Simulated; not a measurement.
# The substitutional impurity Ba_Ga in GaN (P6_3mc) at charge +1, part 2 of 2

Aim: the structure, spin and electronic states of Ba_Ga in GaN (P6_3mc) with charge +1. The model is a cell of 72 host atoms with 1 Ga taken out and 1 Ba put in.

Plane-wave PAW DFT, r2SCAN; relaxation and single points of a defect supercell at fixed charge in a uniform background.

So far: Starting point; Geometry, r2SCAN.

## 2. Geometry, r2SCAN (continued)

Level of this step: plane-wave PAW DFT, r2SCAN; relaxation of all atoms of a defect supercell at fixed charge in a uniform background; PAW set soft_1.

Step by step:

```
step  energy less that of the first step (eV)  largest force component (eV/Å)
   1                                   0.0000                          8.8965
   2                                  -5.6521                          5.1962
   3                                  -8.1680                          2.3349
   4                                  -8.9867                          0.4008
   5                                  -9.0270                          0.1404
   6                                  -9.0108                          0.3615
   7                                  -9.0423                          0.0825
   8                                  -9.0485                          0.1554
   9                                  -9.0856                          0.3812
  10                                  -9.0264                          0.7700
  11                                  -9.1403                          0.3436
  12                                  -9.1710                          0.1421
  13                                  -9.1659                          0.1884
  14                                  -9.1777                          0.0291
  15                                  -9.1779                          0.0227
  16                                  -9.1780                          0.0177
```

Relaxation steps 6, 10, 13 were tried and not accepted.

The atoms that moved most (Å, from the sites as typed, ahead of the random displacement, the mean shift of all atoms taken out):

```
atom      dx      dy      dz  length
 N35   0.531  -0.305  -0.213   0.648
 N40  -0.062   0.035   0.334   0.341
 N11  -0.285  -0.114  -0.084   0.318
 N43  -0.043   0.300  -0.085   0.315
Ba34   0.257  -0.149  -0.101   0.314
Ga33   0.116  -0.066  -0.156   0.205
Ga58   0.146   0.005   0.013   0.147
Ga26   0.071  -0.127   0.014   0.146
```

The largest force component ends at 0.0177 eV/Å, within the tolerance of 0.02 eV/Å. The energy fell by 9.18 eV, counted from the randomly displaced start.

Neighbours of Ba34 at the end:

```
atom  distance (Å)
 N35         2.280
 N43         2.389
 N11         2.392
 N40         2.417
 N36         3.056
Ga26         3.077
Ga58         3.079
Ga33         3.132
Ga37         3.174
```

## 3. Single point

The relaxed structure is kept and the sampling changed to a 2×2×2 shifted mesh. This run also reports how far each state near the gap is spread.

The sampling is now a 2×2×2 shifted mesh.

qp1.point/input.yaml

```yaml
crystal:
  checkpoint: "../qp1.relax.run"
  host: checkpoint
total_charge: 1
basis:
  ecutwfc: 500
  xc_grid: 2
hamiltonian:
  xc: r2scan
  pseudopotentials: { kind: paw, paw: { folder: soft_1 } }
kpoints:
  mp_grid: { grid: [2, 2, 2], shift: [0.5, 0.5, 0.5] }
scf:
  occupations: { method: fermi_dirac, width: 0.01 }
  max_iter: 60
output:
  forces: true
  eigenvalues: true
  charged_corrections:
    epsilon: [5.83, 5.83, 6.02]
    static_epsilon: [10.1, 10.1, 11.19]
    defect_position: [0.444444, 0.555556, 0.499553]
  eigenstates: { localisation: true }
  populations: true
  band_densities: [{ bands: [v1, v1] }, { bands: [c1, c1] }]
  write_density: true
  write_potential: true
  volumetric_format: npy
checkpoint:
  read: "../qp1.relax.run"
  write: "../qp1.point.run"
  compress: false
  write_wavefunctions: false
  write_every: 100000
```

Started as:

```console
dft run input.yaml --threads 4 --pin off --max-ram 15073MiB --backend cpu --events-out ev --progress --plain --runs-dir out
```

Numbers of over 12 decimals in the logs are rounded to 6 here.

Output:

```text
[...]
crystal.checkpoint: the structure is that of <dir>, a `relax` run, at its step 16: its result, under r2scan at a charge of 1 e; 72 atoms read, 0 with a starting moment; crystal.structure_sha256 for this input is
[...]
Crystal: 72 atoms, lattice volume = 818.845 Å³
Basis set: ecut = 500 eV, 20899 PW (Γ), exchange–correlation on 144×144×160 points (8 copies of the dense FFT grid, shifted against one another)
Bands: 394, of which v1, the nominal top of the filled ones, is band 322 counted from 1 (321 counted from 0)
Symmetry: 1 space group operations
[...]
k-points: 4 of 8 (time reversal used)
[...]
Stability of the state it starts from, as read at its close in the unpolarized treatment: not read negative (Ritz values of 1 − χ₀K, real part plus size of imaginary part, from 1.1 to 1.3, by its mixing steps under no symmetry)
[...]
SCF iter  10: F=-152529.247718 eV  HF=-152529.247718 eV  |F-HF|=1.25e-8  |Δ(HF+E_count)|=   8.96e-8  Δρ=2.56e-6  dr2=4.40e-8  dr2_τ=4.88e-9  ethr=1.55e-11  ⟨swp⟩=7.0  Hψ=8465  notcnv=0
SCF 1 converged in 10 iterations: F = -152529.247718 eV  dr2 = 4.40e-8
[...]
SCF converged after 10 iterations
Free energy (F): -152529.247718 eV
[...]
Internal energy: -152529.247708 eV  (E = F + TS)
E sigma→0 (E₀):  -152529.247713 eV
Entropy (-TS):   -0.000010 eV (-0.000 meV/atom)
Fermi energy:    9.860914 eV
[...]
--- Forces (eV/Å), atoms counted from 1 ---
  atom   1  Ga    -0.02103307    -0.00096901     0.01057339
  atom   2  Ga    -0.08423966     0.01298226    -0.07574546
  [... 7 atoms left out ...]
  atom  10  Ga     0.03605313    -0.02755220    -0.04107170
  atom  11  N      0.07340850     0.06771424    -0.11382208
  [... 22 atoms left out ...]
  atom  34  Ba    -0.11872035     0.04724228     0.25884440
  atom  35  N      0.10389382    -0.06035330    -0.11442682
  atom  36  N      0.00613195     0.00890774    -0.03213819
  [... 3 atoms left out ...]
  atom  40  N     -0.01476409     0.00985000     0.10769378
  [... 1 atom left out ...]
  atom  42  Ga     0.03558552    -0.05681984    -0.02312124
  atom  43  N     -0.02587079    -0.06718868    -0.09628531
  [... 22 atoms left out ...]
  atom  66  Ga    -0.05581499     0.07278911    -0.07085465
  [... 6 atoms left out ...]
  max |Σ_I F_I| component: 8.47e-4 eV/Å
[...]
F Makov-Payne    = n/a  (the rows are of the electrons' constant alone; dft place-levels tells what screens the charge)
[...]
--- Band table (eV) ---
[...]
[... further k-points left out ...]
--- Löwdin populations: 72 sites ---
  site symbol       q [e]
     0     Ga     12.1373
     1     Ga     12.1950
  [... 7 atoms left out ...]
     9     Ga     12.1686
    10      N      5.8964
  [... 22 atoms left out ...]
    33     Ba      7.7716
    34      N      5.8094
    35      N      5.8090
  [... 3 atoms left out ...]
    39      N      5.9077
  [... 1 atom left out ...]
    41     Ga     12.1685
    42      N      5.8989
  [... 22 atoms left out ...]
    65     Ga     12.1951
  [... 6 atoms left out ...]
  spilling = 0.002202 (of n_electrons = 644.000000)
--- Band densities, each state counted as filled ---
  window                                       electrons  max residual (eV)  cut levels
  bands: [v1, v1]                               2.000000             1.9e-9           0
  bands: [c1, c1]                               2.000000             1.3e-4           0
```

The job ended after 4.1 min (4 threads of Arm Neoverse V1, shared host; peak memory 7.2 GiB; 16 min of CPU time).

The column dr2 measures how far the density is from self-consistency, as an energy; F and HF (Harris–Foulkes) agree once it is small.

Under r2SCAN at a 2×2×2 shifted mesh the largest force component on this structure is 0.26 eV/Å, so it isn't at rest in these settings.

States next to the filling edge at the first k-point, on the run's own zero (eigenstates.tsv). The participation number counts the atoms that a state is spread over, of 72; bands count from 0.

```
spin  band  energy (eV)  occupation  participation  largest share on  share
both   316        9.120        2.00           43.5               N63   0.05
both   317        9.226        2.00           34.3               N35   0.08
both   318        9.331        2.00           41.2               N40   0.06
both   319        9.411        2.00           44.7               N47   0.04
both   320        9.529        2.00           11.7               N11   0.19
both   321        9.668        2.00           11.1               N40   0.20
both   322       10.138        0.00            8.7               N35   0.21
both   323       13.627        0.00           67.7                N3   0.02
both   324       14.293        0.00           54.0                N3   0.04
both   325       14.424        0.00           59.6               N36   0.03
both   326       14.601        0.00           50.9              Ba34   0.08
```

Under r2SCAN at the first k-point of a 2×2×2 shifted mesh, the highest filled state is spread over 11 of 72 atoms, and the lowest empty one, 0.47 eV above it, is spread over 9 of 72 atoms.

Löwdin populations of the atoms near the centre, and their excess over far atoms of the same element, which can also hold differences between inequivalent host sites (the log counts sites from 0):

```
atom  distance from the centre (Å)  electrons  excess
Ba34                          0.31      7.772       -
 N43                          2.26      5.899   0.089
 N11                          2.26      5.896   0.087
 N40                          2.28      5.908   0.098
 N35                          2.59      5.809   0.000
 N36                          3.15      5.809  -0.001
Ga10                          3.22     12.169   0.034
Ga42                          3.22     12.169   0.034
```

Smooth density of the highest filled band in the ac plane at fractional y = 0.556, through the centre, with atoms of Ga and N and Ba within 0.45 Å of it.

Ten steps, logarithmic in the rise over the least value, from '_' (0.00 Å⁻³) to '@' (0.23 Å⁻³), each cell a mean:
```
____....__________________________________..__________
______________....____________________________________
______________....______..____________________________
____________________::----::..________________________
__________________::++****++--..______________________
______..________..--**@@@@**--________________________
____..::::__________==##%%==..________........________
__..::::..________::**@@@@##--..______........________
__......__________::++####++--..__________..__________
__________________..::----::::::..____________________
______....____....____....--====--..__________________
....==++--__..::--::__..::==++++--::____::----..____..
::..----____::====--::--========--::......::....__..::
--::________::====--::==****++--::......______......--
::..________..----::..==++++--..........__________..::
______________......__..::::..________________________
________________________..____________________________
__........__________..::::....__________......________
..::--==--::______..::======::..______..------..______
..--======::______..--======::..______::------..______
..::----::..________..::::::..________..::--::..______
__......__________________________________....________
______________________________________________________
____..::________________..________________..__________
```
Columns run along a (9.5 Å), rows up along c (10.4 Å). Atoms in or near the plane, at fractional coordinates: Ga at (0.11, 0.50), N at (0.11, 0.19), Ga at (0.11, 0.00), N at (0.11, 0.69), Ba at (0.46, 0.49), N at (0.45, 0.20), Ga at (0.44, 0.00), N at (0.44, 0.72), Ga at (0.79, 0.50), N at (0.79, 0.18), Ga at (0.78, 0.00), N at (0.77, 0.69).

Smooth density of the lowest empty band in the ac plane at fractional y = 0.556, through the centre, with atoms of Ga and N and Ba within 0.45 Å of it.

Values in Å⁻³, 13 rows by 16 columns, each cell a mean:
```
0.00 0.00 0.00 0.00 0.00 0.00 0.00 0.00 0.00 0.00 0.00 0.00 0.00 0.00 0.00 0.00
0.00 0.00 0.00 0.00 0.00 0.00 0.00 0.00 0.00 0.00 0.00 0.00 0.00 0.00 0.00 0.00
0.00 0.00 0.00 0.00 0.00 0.00 0.04 0.08 0.02 0.00 0.00 0.00 0.00 0.00 0.00 0.00
0.00 0.00 0.00 0.00 0.00 0.00 0.08 0.16 0.01 0.00 0.00 0.00 0.00 0.00 0.00 0.00
0.00 0.00 0.00 0.00 0.00 0.01 0.05 0.08 0.01 0.00 0.00 0.00 0.00 0.00 0.00 0.00
0.00 0.00 0.00 0.00 0.00 0.01 0.05 0.03 0.01 0.01 0.00 0.00 0.00 0.00 0.00 0.00
0.00 0.01 0.00 0.00 0.01 0.01 0.10 0.04 0.02 0.01 0.00 0.00 0.01 0.00 0.00 0.00
0.00 0.00 0.00 0.00 0.01 0.00 0.01 0.01 0.02 0.00 0.01 0.00 0.00 0.00 0.00 0.00
0.00 0.00 0.00 0.00 0.00 0.00 0.00 0.00 0.00 0.00 0.00 0.00 0.00 0.00 0.00 0.00
0.00 0.00 0.00 0.00 0.00 0.00 0.01 0.00 0.00 0.00 0.00 0.00 0.00 0.00 0.00 0.00
0.00 0.01 0.01 0.00 0.00 0.00 0.02 0.01 0.01 0.00 0.00 0.00 0.01 0.00 0.00 0.00
0.00 0.00 0.00 0.00 0.00 0.00 0.00 0.00 0.00 0.00 0.00 0.00 0.00 0.00 0.00 0.00
0.00 0.00 0.00 0.00 0.00 0.00 0.00 0.00 0.00 0.00 0.00 0.00 0.00 0.00 0.00 0.00
```
Columns run along a (9.5 Å), rows up along c (10.4 Å). Atoms in or near the plane, at fractional coordinates: Ga at (0.11, 0.50), N at (0.11, 0.19), Ga at (0.11, 0.00), N at (0.11, 0.69), Ba at (0.46, 0.49), N at (0.45, 0.20), Ga at (0.44, 0.00), N at (0.44, 0.72), Ga at (0.79, 0.50), N at (0.79, 0.18), Ga at (0.78, 0.00), N at (0.77, 0.69).

Electrostatic potential energy in the ac plane at fractional y = 0.556, through the centre, with atoms of Ga and N and Ba within 0.45 Å of it. With pseudopotentials it is smooth inside the atoms' cores, unlike the true potential.

Ten even steps from '_' (-39 eV) to '@' (37 eV), each cell a mean:
```
++**@@@@##++******++**@@@@##++******++**@@@@%%++******
**++++++++++********++++++++**********++++**++++******
******************************************++**********
******************************************************
************++++++**************++++**************++++
****++++****++++++**==::::==**++++++****++++****++++++
**==..__--++++++++**--____::++++++++**==..__--++++++++
**--____::++********++::::==**********--____::++******
**++----++**************++************++--::==********
****++++++************++====++**********++++++********
++++##%%**++********==::....::==******++**####++++****
++##@@@@%%++******++--________--++**++++@@@@@@**++****
++**@@@@##++******++--________--++****++%%@@@@**++****
**++++++++**********==::....::==******++++++++++******
**********************++====++************************
******************************************************
**************************************************++++
******++****++++++****++==++****++++************++++++
**==....--++++++++**==..__::++**++++**++::..::++++++++
**==____..++********==..__..++********==____..++******
**++--::==************==--++**********++--::--********
****++++++************++++++************++++++********
++++####**++******++++####**++********++**##**++******
++##@@@@%%++******++##@@@@%%++******++**@@@@@@++******
```
Columns run along a (9.5 Å; values clipped at the 3rd and 97th percentile), rows up along c (10.4 Å). Atoms in or near the plane, at fractional coordinates: Ga at (0.11, 0.50), N at (0.11, 0.19), Ga at (0.11, 0.00), N at (0.11, 0.69), Ba at (0.46, 0.49), N at (0.45, 0.20), Ga at (0.44, 0.00), N at (0.44, 0.72), Ga at (0.79, 0.50), N at (0.79, 0.18), Ga at (0.78, 0.00), N at (0.77, 0.69).

From the caveats of place-levels on the r2SCAN run of this state at a 2×2×2 shifted mesh, each cut to its opening words:

- charge +1: it parts from the run at its places by a charge that spreads by about 1.6 Å along one vector (1.4 Å or more is wide), by its potential at epsilon [5.83, 5.83, [...]
- charge +1: its displacements don't fall off away from the defect: farther atoms stand 0.025 Å off the host's places

## 4. Outcome

```yaml
charge: +1
total_moment: none, the run has no spin polarisation
energy_over_the_lowest_state_of_this_charge_uncorrected: 0.33 eV
energy_gained_in_the_first_finished_relaxation_of_this_state_as_set_up: 9.18 eV, from the randomly displaced start
largest_displacement_from_the_ideal_sites: 0.65 Å
neighbours_of_ba34: N 2.28, N 2.39, N 2.39, N 2.42, N 3.06, Ga 3.08, Ga 3.08, Ga 3.13 Å
correction_by_place_levels_image_charge_and_alignment_r2scan: 0.45 eV
move_of_ba34_off_its_site: 0.31 Å
highest_filled_state_at_the_first_k_point: spread over 11 of 72 atoms
lowest_empty_state_at_the_first_k_point: 0.47 eV above it, spread over 9 of 72 atoms
```

What this shows: At charge +1 the cell relaxes by 9.18 eV from its start (a figure that depends in part on that start) in its first finished relaxation; after the last one (r2SCAN) atoms stand up to 0.65 Å from the ideal sites; at the first k-point the highest filled state is spread over 11 of 72 atoms and the lowest empty one lies 0.47 eV above it. place-levels (r2SCAN) holds charge +1 at 2 μB (lowest) and 0 μB (0.33 eV over the lowest), and puts (+1/0) at 0.27 eV above the valence top, with a gap of 2.35 eV. Another run of this charge, with another spin or start, lies 0.33 eV lower under r2SCAN at a 2×2×2 shifted mesh, so this is not the ground state. The energy fell by 9.178 eV from the randomly displaced start; against the sites as typed, N35 ends farthest off, by 0.65 Å, once the mean shift is taken out. Limits: r2SCAN makes the gap too small and tends to spread out bound carriers; spin–orbit coupling, which can matter with heavy atoms, is left out; force components of up to 0.26 eV/Å remain in a run at the final settings.

[Logs are printed without paths, hosts, clocks, repeated set-up lines and the standing remarks that a program may print on its own settings, such as how far it seeks lower states.]

[Hosts, paths, dates, database ids (printed as entryN), source tags and the programs' standing remarks are cut or masked in the printed files.]

[A defect's name tells the site on which it was built; relaxed atoms can leave that site.]

[For some hosts the program warned that the k-mesh of the response run may be too coarse for force constants and the static dielectric constant; such warnings are not shown here.]
